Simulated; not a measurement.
Some values are withheld and marked by numbers in brackets.

```xyz
22
Lattice="6.049 0.000 0.000 0.000 7.060 0.000 0.000 0.000 7.270" Properties=species:S:1:pos:R:3 pbc="T T T" subject="NiC4N6: parallel and opposed starts" method="PBEsol with U = 6 eV on Ni d; plane-wave spin-polarised DFT, collinear, default PAW files, self-consistent single point (and 2 further levels or steps)" program="unnamed code" settings_of_one_run="cutoff 420 eV, 4×4×4 k-mesh, Fermi-Dirac occupations, smearing width 0.1 eV, start orbitals atoms, PAW set soft 2" cost="3 runs, 79 s in all on 16 threads of Arm Neoverse V2, shared host (the runs of this entry)" notes="In doubt: couplings from runs with rigid moments are approximate, which bears on exchange couplings and what follows from them. Functional: PBEsol with U = 6 eV on Ni d. The cell is a computed entry of a database, at its computed volume; whether it is the phase that this substance takes at low temperature was not checked, so the results belong to this structure alone." lowest_state_found="ferromagnetic (initial ferro ++)" largest_site_moment_in_that_state="[1]" net_moment_a_cell_in_that_state="4 μB" next_state="antiferromagnetic, 3.96 meV a magnetic atom higher"
Ni    3.025    3.530    3.635
Ni    0.000    0.000    0.000
C     4.496    1.098    4.765
C     1.471    2.432    6.140
C     4.496    1.098    2.505
C     1.471    2.432    1.130
C     4.578    4.628    1.130
C     1.554    5.962    2.505
C     1.554    5.962    4.765
C     4.578    4.628    6.140
N     5.005    5.134    0.000
N     1.980    5.455    3.635
N     4.829    0.684    1.459
N     1.804    2.846    2.176
N     4.245    4.214    2.176
N     1.220    6.376    1.459
N     1.220    6.376    5.811
N     4.245    4.214    5.094
N     1.804    2.846    5.094
N     4.829    0.684    5.811
N     4.069    1.605    3.635
N     1.044    1.925    0.000
```

**Question.** What are the withheld values?

[1] largest site moment in that state (NiC4N6): 1.69 μB. Of the runs that finished, the ferromagnetic state from the start «ferro ++» lies lowest, with moments up to 1.69 μB, 4.0 meV a magnetic atom below the next, an antiferromagnetic state.

[Logs and program files are shortened in this print: banners, set-up blocks, solver, clock and traceback lines can be left out without a mark of their own.]

[Logs are printed without paths, hosts, clocks, repeated set-up lines and the standing remarks that a program may print on its own settings, such as how far it seeks lower states.]

[Hosts, paths, dates, database ids (printed as entryN), source tags and the programs' standing remarks are cut or masked in the printed files.]

[Where a cell is said to come from a database of computed structures, the database is the Materials Project.]
